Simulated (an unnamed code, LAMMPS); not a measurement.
# Molecular dynamics of In2O3 with crystalline order left by the classical run (100 atoms)

Aim: follow In2O3 with crystalline order left by the classical run (100 atoms) for a short time with forces from DFT, then look at structure and electrons in the last frame.

Main program and level: unnamed code; Kohn-Sham DFT, RPBE, PAW (set soft_2), plane waves.

Most raw output is cut from this account.

## 1. The structure

The cell holds 100 atoms: 40 In and 60 O. Its edges and angles: a = 11.200 Å, b = 11.200 Å, c = 11.200 Å, α = 90.0°, β = 90.0°, γ = 90.0°. 100 atoms (40 Sc, 60 O) placed at random at 3.63 g/cm³, melted at 5000 K for 10 ps at fixed volume with the Morse and Coulomb pair potential with partial charges (Pedone, Malavasi, Menziani, Cormack and Segre, J. Phys. Chem. B 110, 11780 (2006)). Quenched from 5000 K to 300 K at 20 K/ps and fixed volume, held 10 ps at zero pressure, then minimised at fixed cell. Then Sc was replaced by In and the cell scaled by 1.038 (the potential has no terms for the new elements, so the cell is a start for a DFT relaxation).

Limits known from the start: The quench rate of 20 K/ps is orders of magnitude faster than experiment, which tends to freeze in extra defects. The starting topology of bonds comes from the classical model. Sampling is at Γ alone, for a cell whose shortest periodic width is 11 Å.

## 2. How the cell was made

A classical potential supplies the starting structure, since it reaches far longer times than DFT.

This step: classical MD, Morse and Coulomb pair potential with partial charges (Pedone, Malavasi, Menziani, Cormack and Segre, J. Phys. Chem. B 110, 11780 (2006)) (LAMMPS 22 Jul 2025 - Update 4).

File in.lmp:

```
# melt-quench of Sc40O60
units metal
atom_style charge
boundary p p p
region box block 0 10.8067 0 10.8067 0 10.8067
create_box 2 box
mass 1 44.9559   # Sc
mass 2 15.9990   # O
create_atoms 1 random 40 332217 NULL overlap 1.5 maxtry 2000
create_atoms 2 random 60 332224 NULL overlap 1.5 maxtry 2000
pair_style hybrid/overlay pedone 5.5 coul/long 8.0
pair_coeff * * coul/long
pair_coeff 1 2 pedone 0.000333 3.144445 3.200000 2.6   # Sc-O
pair_coeff 2 2 pedone 0.042395 1.379316 3.618701 22   # O-O
set type 1 charge 1.8
set type 2 charge -1.2
kspace_style pppm 1.0e-4
neigh_modify delay 0 every 1 check yes
thermo_style custom step time temp pe press density
thermo_modify norm yes
timestep 0.002
thermo 100
min_style cg
minimize 1e-4 1e-4 200 2000
reset_timestep 0
velocity all create 5000 332218 mom yes dist gaussian
fix lim all nve/limit 0.05
fix lan all langevin 5000 5000 0.2 332219 zero yes
thermo 500
run 1000 post no
unfix lim
unfix lan
thermo 833
fix md all nvt temp 5000 5000 0.2
run 5000 post no
unfix md
thermo 11750
fix md all nvt temp 5000 300 0.2
run 117500 post no
unfix md
thermo 1666
fix md all npt temp 300 300 0.2 iso 0 0 2
run 5000 post no
unfix md
thermo 100
min_style cg
minimize 0 1e-3 2000 20000
write_dump all custom glass.dump id type xs ys zs modify sort id
```

Started as:

```
lmp -in in.lmp -log none -nocite
```

## 3. Single point at the start

A single point comes first, to see the forces before anything moves.

File input.yaml:

```yaml
crystal:
  lattice:
    - [11.2005, 0.0, 0.0]
    - [0.0, 11.2005, 0.0]
    - [0.0, 0.0, 11.2005]
  atoms:
    - { symbol: In, position: [0.37801, 0.35837, 0.89852] }
    - { symbol: In, position: [0.39562, 0.46279, 0.39013] }
    - { symbol: In, position: [0.13526, 0.51269, 0.45948] }
    - { symbol: In, position: [0.87251, 0.5376, 0.07004] }
    - { symbol: In, position: [0.62573, 0.39967, 0.13967] }
    - { symbol: In, position: [0.90468, 0.56645, 0.70041] }
    - { symbol: In, position: [0.67574, 0.488, 0.44112] }
    - { symbol: In, position: [0.92346, 0.146, 0.07429] }
    - { symbol: In, position: [0.86334, 0.85382, 0.97751] }
    - { symbol: In, position: [0.62809, 0.62811, 0.9476] }
    - { symbol: In, position: [0.88036, 0.3229, 0.27768] }
    - { symbol: In, position: [0.64316, 0.44096, 0.76432] }
    - { symbol: In, position: [0.43492, 0.9354, 0.94633] }
    - { symbol: In, position: [0.17004, 0.102, 0.83931] }
    - { symbol: In, position: [0.87103, 0.25507, 0.5889] }
    - { symbol: In, position: [0.16853, 0.90207, 0.04691] }
    - { symbol: In, position: [0.14531, 0.82518, 0.74227] }
    - { symbol: In, position: [0.37575, 0.00797, 0.58299] }
    - { symbol: In, position: [0.62212, 0.20944, 0.3575] }
    - { symbol: In, position: [0.40576, 0.95068, 0.28305] }
    - { symbol: In, position: [0.42085, 0.7372, 0.47571] }
    - { symbol: In, position: [0.16518, 0.30739, 0.64674] }
    - { symbol: In, position: [0.44275, 0.27685, 0.63278] }
    - { symbol: In, position: [0.91724, 0.3404, 0.88256] }
    - { symbol: In, position: [0.89246, 0.74211, 0.48037] }
    - { symbol: In, position: [0.1475, 0.20131, 0.37066] }
    - { symbol: In, position: [0.63395, 0.80115, 0.73261] }
    - { symbol: In, position: [0.89222, 0.93906, 0.66045] }
    - { symbol: In, position: [0.12326, 0.61918, 0.94605] }
    - { symbol: In, position: [0.89648, 0.96041, 0.29624] }
    - { symbol: In, position: [0.36732, 0.58178, 0.70619] }
    - { symbol: In, position: [0.15078, 0.8797, 0.42167] }
    - { symbol: In, position: [0.37107, 0.56252, 0.0885] }
    - { symbol: In, position: [0.65729, 0.71282, 0.23185] }
    - { symbol: In, position: [0.16002, 0.69658, 0.23596] }
    - { symbol: In, position: [0.369, 0.1774, 0.11174] }
    - { symbol: In, position: [0.13345, 0.40786, 0.15378] }
    - { symbol: In, position: [0.65183, 0.03957, 0.15715] }
    - { symbol: In, position: [0.64395, 0.99968, 0.5285] }
    - { symbol: In, position: [0.67074, 0.10186, 0.82034] }
    - { symbol: O, position: [0.26354, 0.92547, 0.86627] }
    - { symbol: O, position: [0.48651, 0.51982, 0.86085] }
    - { symbol: O, position: [0.96881, 0.14748, 0.26683] }
    - { symbol: O, position: [0.56335, 0.87246, 0.19536] }
    - { symbol: O, position: [0.04753, 0.58334, 0.12813] }
    - { symbol: O, position: [0.49625, 0.12088, 0.24198] }
    - { symbol: O, position: [0.48652, 0.91443, 0.45665] }
    - { symbol: O, position: [0.30315, 0.79038, 0.32996] }
    - { symbol: O, position: [0.74414, 0.8444, 0.57643] }
    - { symbol: O, position: [0.4537, 0.35359, 0.07401] }
    - { symbol: O, position: [0.05336, 0.99182, 0.7358] }
    - { symbol: O, position: [0.82953, 0.98179, 0.1129] }
    - { symbol: O, position: [0.82169, 0.18024, 0.91493] }
    - { symbol: O, position: [0.07183, 0.26466, 0.80666] }
    - { symbol: O, position: [0.54234, 0.98369, 0.70436] }
    - { symbol: O, position: [0.72282, 0.04359, 0.3566] }
    - { symbol: O, position: [0.33267, 0.98282, 0.10751] }
    - { symbol: O, position: [0.55342, 0.63009, 0.38184] }
    - { symbol: O, position: [0.72428, 0.23484, 0.18445] }
    - { symbol: O, position: [0.25289, 0.86003, 0.58449] }
    - { symbol: O, position: [0.9728, 0.74855, 0.66724] }
    - { symbol: O, position: [0.07371, 0.68605, 0.40842] }
    - { symbol: O, position: [0.82056, 0.57361, 0.52356] }
    - { symbol: O, position: [0.08075, 0.87502, 0.2258] }
    - { symbol: O, position: [0.31219, 0.58151, 0.51403] }
    - { symbol: O, position: [0.77777, 0.91132, 0.82148] }
    - { symbol: O, position: [0.71954, 0.62351, 0.77708] }
    - { symbol: O, position: [0.54239, 0.78878, 0.90451] }
    - { symbol: O, position: [0.321, 0.39619, 0.72131] }
    - { symbol: O, position: [0.48984, 0.71165, 0.64856] }
    - { symbol: O, position: [0.72027, 0.45194, 0.97574] }
    - { symbol: O, position: [0.256, 0.71602, 0.06763] }
    - { symbol: O, position: [0.23662, 0.46406, 0.99525] }
    - { symbol: O, position: [0.77182, 0.31099, 0.43697] }
    - { symbol: O, position: [0.55407, 0.43204, 0.58614] }
    - { symbol: O, position: [0.22436, 0.25147, 0.20391] }
    - { symbol: O, position: [0.95779, 0.34186, 0.08157] }
    - { symbol: O, position: [0.27546, 0.52662, 0.25278] }
    [... 16 atom lines left out ...]
    - { symbol: O, position: [0.55891, 0.26789, 0.78628] }
    - { symbol: O, position: [0.96105, 0.52946, 0.88994] }
    - { symbol: O, position: [0.22017, 0.65855, 0.79054] }
    - { symbol: O, position: [0.52558, 0.15808, 0.51415] }
    - { symbol: O, position: [0.0555, 0.46723, 0.62109] }
    - { symbol: O, position: [0.07366, 0.06081, 0.00403] }
kpoints:
  mp_grid: { grid: [1, 1, 1] }
hamiltonian:
  xc: rpbe
scf:
  occupations: { method: fermi_dirac, width: 0.025 }
output:
  forces: true
  stress: true
```

Started as:

```
dft run input.yaml --threads 4 --pin off --max-ram 8192MiB --backend cpu --events-out ev --progress --plain --runs-dir out
```

It took 22 s on 4 threads of Arm Neoverse V2, shared host; peak memory 2.2 GiB; 85 s of CPU time.

Read from the output:

| Quantity | Value |
| --- | --- |
| free energy | -258395.5053 eV |
| free energy per atom | -2583.9551 eV/atom |
| SCF cycles | 11 |
| pressure | 3.084 GPa |
| r.m.s. force component | 0.2741 eV/Å |
| longest force | 1.2 eV/Å |
| Fermi energy | 8.275 eV |

The r.m.s. force component of 0.27 eV/Å and the pressure of 3.1 GPa set the starting point.

Neighbours are counted within 2.77 Å (O-In).

Length of the force by element and coordination:

| element | coordination | atoms | mean length of the force (eV/Å) | spread | least | most |
| --- | --- | --- | --- | --- | --- | --- |
| In | all | 40 | 0.602 | 0.235 | 0.241 | 1.20 |
| In | 4 | 3 | 0.597 | 0.14 | 0.460 | 0.789 |
| In | 5 | 7 | 0.681 | 0.230 | 0.361 | 0.997 |
| In | 6 | 30 | 0.584 | 0.240 | 0.241 | 1.20 |
| O | all | 60 | 0.287 | 0.122 | 0.0791 | 0.619 |
| O | 3 | 16 | 0.256 | 0.126 | 0.0791 | 0.519 |
| O | 4 | 41 | 0.302 | 0.121 | 0.083 | 0.619 |
| O | 5 | 3 | 0.24 | 0.0252 | 0.208 | 0.270 |

## 4. Dynamics started at 900 K

A Nosé–Hoover thermostat steers the temperature while disturbing the dynamics little. The time step is 1.0 fs.

Changes to input.yaml since step 3:

```diff
@@ -16 +16,8 @@
   stress: true
+md:
+  timestep: 1.0
+  n_steps: 90
+  ensemble: nvt_nose_hoover
+  temperature: 900
+  initial_velocities: maxwell_boltzmann
+  seed: 3575
```

Run time: 18 min. Hardware: 4 threads; peak memory 2.4 GiB; 72 min of CPU time.

The program notes that the SCF threshold is loose for the stress and it switched symmetry off.

Rows from the run:

| time (fs) | T (K) | potential (meV/atom) | conserved (meV/atom) |
| --- | --- | --- | --- |
| 0.0 | 900 | 0.0 | 0.00 |
| 6.0 | 814 | 11.0 | 0.02 |
| 12.0 | 616 | 36.5 | 0.06 |
| 18.0 | 482 | 53.9 | 0.08 |
| 24.0 | 471 | 55.7 | 0.06 |
| 30.0 | 495 | 53.2 | 0.04 |
| 36.0 | 474 | 56.7 | 0.04 |
| 42.0 | 419 | 64.6 | 0.06 |
| 48.0 | 391 | 69.3 | 0.06 |
| 54.0 | 404 | 68.8 | 0.05 |
| 60.0 | 423 | 67.6 | 0.05 |
| 66.0 | 445 | 66.3 | 0.06 |
| 72.0 | 477 | 63.6 | 0.05 |
| 78.0 | 502 | 61.8 | 0.05 |
| 84.0 | 512 | 62.0 | 0.05 |
| 90.0 | 522 | 62.0 | 0.06 |

Mean square displacement from the first frame to the last: In 0.050 Å², O 0.044 Å².

Mean square displacement against time lag:

| time lag (fs) | In (Å²) | O (Å²) |
| --- | --- | --- |
| 1.0 | 1.5e-5 | 6.4e-5 |
| 2.0 | 5.9e-5 | 2.5e-4 |
| 4.0 | 2.3e-4 | 1.0e-3 |
| 6.0 | 5.2e-4 | 0.00219 |
| 8.0 | 9.2e-4 | 0.00378 |
| 10.0 | 0.00143 | 0.00573 |
| 12.0 | 0.00204 | 0.00797 |
| 13.0 | 0.00237 | 0.00918 |
| 15.0 | 0.00312 | 0.0118 |
| 17.0 | 0.00396 | 0.0145 |
| 19.0 | 0.00487 | 0.0173 |
| 21.0 | 0.00586 | 0.0201 |
| 23.0 | 0.00691 | 0.0230 |
| 24.0 | 0.00746 | 0.0244 |
| 26.0 | 0.00860 | 0.0272 |
| 28.0 | 0.00978 | 0.0299 |
| 30.0 | 0.0110 | 0.0324 |
| 32.0 | 0.0122 | 0.0348 |
| 34.0 | 0.0135 | 0.0369 |
| 35.0 | 0.0142 | 0.0380 |
| 37.0 | 0.0155 | 0.0398 |
| 39.0 | 0.0168 | 0.0414 |
| 41.0 | 0.0181 | 0.0428 |
| 43.0 | 0.0194 | 0.0440 |
| 45.0 | 0.0207 | 0.0450 |

Over the second half of 90 fs the temperature averages 455 K, rising from about 396 to 513 K (means over the first and last quarter of that half). The conserved energy stays within 0.080 meV/atom, peak to peak. From first frame to last In has the largest mean square displacement, 0.050 Å² at the end; the farthest move is 0.53 Å. The mean temperature of 455 K lies well off the 900 K of the input, so the thermostat hasn't yet brought the run to equilibrium. The count of bonds goes from 227 in the first frame to 229 in the last, by one set of cutoffs: 4 pairs passed out of them and 6 came within. The run spans 0.09 ps, too short for its means to be equilibrium values.

## 5. Structure statistics late in the run

The g(r) is a mean over the second half; what follows it is taken at the last frame.

Bonds before and after, by the cutoffs listed below:

| pair | bonds before | bonds after | mean before (Å) | mean after (Å) | spread before (Å) | spread after (Å) |
| --- | --- | --- | --- | --- | --- | --- |
| O-In | 227 | 229 | 2.221 | 2.243 | 0.118 | 0.167 |

Density 6.56 g/cm³, 14.05 Å³ an atom.

Mean of 17 frames. Pair distribution functions g(r), in bins of 0.2 Å:

| r (Å) | total | O-O | O-In | In-In |
| --- | --- | --- | --- | --- |
| 1.90 | 0.13 | 0.00 | 0.28 | 0.00 |
| 2.10 | 2.54 | 0.00 | 5.29 | 0.00 |
| 2.30 | 1.88 | 0.00 | 3.92 | 0.00 |
| 2.50 | 0.47 | 0.01 | 0.97 | 0.00 |
| 2.70 | 0.33 | 0.49 | 0.32 | 0.00 |
| 2.90 | 0.80 | 2.06 | 0.10 | 0.07 |
| 3.10 | 1.45 | 3.20 | 0.09 | 1.58 |
| 3.30 | 1.50 | 2.83 | 0.14 | 2.62 |
| 3.50 | 1.06 | 1.59 | 0.37 | 1.94 |
| 3.70 | 0.96 | 0.49 | 0.98 | 1.96 |
| 3.90 | 1.02 | 0.23 | 1.42 | 1.64 |
| 4.10 | 0.90 | 0.27 | 1.17 | 1.52 |
| 4.30 | 0.79 | 0.73 | 0.87 | 0.66 |
| 4.50 | 0.71 | 0.72 | 0.75 | 0.60 |
| 4.70 | 0.84 | 0.52 | 1.23 | 0.39 |
| 4.90 | 1.06 | 0.42 | 1.74 | 0.49 |
| 5.10 | 1.21 | 0.71 | 1.82 | 0.53 |
| 5.30 | 1.23 | 1.48 | 1.25 | 0.59 |
| 5.50 | 1.14 | 2.00 | 0.70 | 0.54 |

Bonds by pair of elements; cutoffs follow the first minimum of g(r), held within bounds set by covalent radii, and pairs that aren't listed don't count as bonded:

| pair A-B | cutoff (Å) | bonds | mean length (Å) | spread (Å) | shortest (Å) | B about A | A about B |
| --- | --- | --- | --- | --- | --- | --- | --- |
| O-In | 2.77 | 229 | 2.24 | 0.167 | 1.95 | 3.82 | 5.72 |

How many atoms have how many bonded neighbours:

| element | mean | 3 | 4 | 5 | 6 |
| --- | --- | --- | --- | --- | --- |
| In | 5.72 | 0 | 2 | 7 | 31 |
| O | 3.82 | 16 | 39 | 5 | 0 |

Bond angles, per cent of each kind in bins of 5°:

| angle (°) | O-In-O | In-O-In |
| --- | --- | --- |
| 65–70 | 0.9 | 0.0 |
| 70–75 | 4.0 | 0.3 |
| 75–80 | 10.1 | 1.2 |
| 80–85 | 16.6 | 4.2 |
| 85–90 | 11.5 | 8.4 |
| 90–95 | 11.0 | 13.6 |
| 95–100 | 8.2 | 13.9 |
| 100–105 | 6.6 | 9.3 |
| 105–110 | 5.7 | 6.0 |
| 110–115 | 3.3 | 5.4 |
| 115–120 | 2.0 | 7.8 |
| 120–125 | 0.4 | 6.3 |
| 125–130 | 0.0 | 6.9 |
| 130–135 | 0.4 | 5.4 |
| 135–140 | 0.2 | 3.3 |
| 140–145 | 0.5 | 3.6 |
| 145–150 | 0.9 | 1.8 |
| 150–155 | 2.4 | 0.6 |
| 155–160 | 5.1 | 0.0 |
| 160–165 | 4.4 | 0.6 |
| 165–170 | 2.9 | 0.6 |
| 170–175 | 2.6 | 0.6 |
| 175–180 | 0.4 | 0.0 |

Bond angles (no mean is given where the spread exceeds 20°):

| angle | count | mean (°) | spread (°) |
| --- | --- | --- | --- |
| O-In-O | 547 | - | - |
| In-O-In | 332 | 109 | 19.6 |

Bond length by coordination (bonds to H left out):

| element | coordination | atoms | mean bond length (Å) |
| --- | --- | --- | --- |
| In | 4 | 2 | 2.11 |
| In | 5 | 7 | 2.21 |
| In | 6 | 31 | 2.25 |
| O | 3 | 16 | 2.10 |
| O | 4 | 39 | 2.26 |
| O | 5 | 5 | 2.42 |

Rings of the network by King's shortest-path rule, up to 12 atoms, one path for each pair of neighbours; H, halogens, alkali and alkaline-earth atoms are left out, and the last column divides by all other atoms, bonded or not:

| ring size (atoms) | rings | per network atom |
| --- | --- | --- |
| 4 | 99 | 0.99 |
| 6 | 230 | 2.3 |
| 8 | 56 | 0.56 |

For some of the pairs, g(r) has its first main peak near 3.2 Å (O-O), 2.2 Å (O-In) and 3.2 Å (In-In). With the cutoffs above, 78 % of In atoms have 6 and 65 % of O atoms have 4 bonded neighbours. Bonds at O atoms with 3 neighbours average 2.10 Å, against 2.42 Å at those with 5. Rings of 6 atoms are the most common (60 % of those counted); sizes run from 4 to 8.

(Part 1 of 2 ends here.)

[Logs are printed without paths, hosts, clocks, repeated set-up lines and the standing remarks that a program may print on its own settings, such as how far it seeks lower states.]

[Hosts, paths, dates, database ids (printed as entryN), source tags and the programs' standing remarks are cut or masked in the printed files.]
